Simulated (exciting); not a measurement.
Consider CsCdF3, space group Pm-3m.

```
Cs Cd F
1.0
     4.48681    0.00000    0.00000
     0.00000    4.48681    0.00000
     0.00000    0.00000    4.48681
Cs Cd F
1 1 3
Direct
  0.00000 0.00000 0.00000
  0.50000 0.50000 0.50000
  0.50000 0.50000 0.00000
  0.50000 0.00000 0.50000
  0.00000 0.50000 0.50000
```

Absorber: atom 3, with 2 Cd at 2.24 Å (linear, site symmetry 4/mmm). Method: exciting, all-electron LAPW+lo, LDA, exchange and screened direct term (singlet BSE), 3×3×3 shifted k points, 44 conduction bands, |G+q| up to 3 bohr⁻¹, full RPA screening with nempty = 72, Lorentzian half width 0.45 eV.

What does the F K spectrum look like, and is there a bound core exciton?

Bound core exciton? Yes on this mesh: the first bright state (over 5 % of the brightest) lies at -0.55 eV from the Kohn–Sham onset and at -1.17 eV from the lowest bare transition of its own mesh; weaker or dark states reach down to -0.86 eV. Maxima (height): -0.5 eV (0.51), 0.1 eV (0.49), 3.0 eV (1.00), 7.5 eV (0.24), 11.1 eV (0.26), 17.1 eV (0.23) and 21.1 eV (0.34).

Energy from the Kohn–Sham onset, core level to the lowest empty state found on the meshes used; Im ε in relative units:

```
E (eV)  Im ε
  -3.5  0.02
  -3.0  0.03
  -2.5  0.04
  -2.0  0.06
  -1.5  0.11
  -1.0  0.26
  -0.5  0.51
   0.0  0.47
   0.5  0.43
   1.0  0.33
   1.5  0.25
   2.0  0.27
   2.5  0.46
   3.0  0.98
   3.5  0.66
   4.0  0.55
   4.5  0.51
   5.0  0.49
   5.5  0.33
   6.0  0.27
   6.5  0.22
   7.0  0.20
   7.5  0.24
   8.0  0.19
   8.5  0.17
   9.0  0.18
   9.5  0.18
  10.0  0.20
  10.5  0.23
  11.0  0.26
  11.5  0.20
  12.0  0.14
  12.5  0.11
  13.0  0.10
  13.5  0.09
  14.0  0.09
  14.5  0.09
  15.0  0.09
  15.5  0.14
  16.0  0.21
  16.5  0.21
  17.0  0.23
  17.5  0.19
  18.0  0.14
  18.5  0.11
  19.0  0.10
  19.5  0.11
  20.0  0.15
  20.5  0.21
  21.0  0.34
  21.5  0.30
  22.0  0.27
  22.5  0.28
  23.0  0.30
  23.5  0.32
  24.0  0.35
```

A mesh of 27 points doesn't converge binding energies, and fine structure above the first lines is partly noise of the mesh. The kernel cutoff is low for a compact core orbital, so the effect of exchange is a lower bound. The zero comes from the unshifted 3×3×3 ground-state mesh; it is exact only where the band minimum lies on that mesh. The Kohn–Sham onset, 651 eV, is no photon energy: the scale needs a rigid shift. No quasiparticle correction widens the gap or stretches the bands. Vibrations and energy-dependent lifetimes are left out. The structure is a Materials Project entry, computed there, and may be a hypothetical form.

Wall times in the study that this comes from, which may hold more runs than are used here (exciting, LDA, LAPW, CsCdF3, 5 atoms, k-mesh 3×3×3), all on 4 MPI ranks of Arm Neoverse N1, shared host:

| run | empty bands | runs | wall time |
| --- | --- | --- | --- |
| SCF | – | 2 | 52 to 54 s each |
| core-level BSE | 44 | 1 | 14 min |

Each time is that of one step. Some steps read the files of earlier runs, which need not all be listed here.

[Banner, clock and machine lines of the logs are left out without a mark of their own.]

[Logs are printed without paths, hosts, clocks, repeated set-up lines and the standing remarks that a program may print on its own settings, such as how far it seeks lower states.]

[Hosts, paths, dates, database ids (printed as entryN), source tags and the programs' standing remarks are cut or masked in the printed files.]
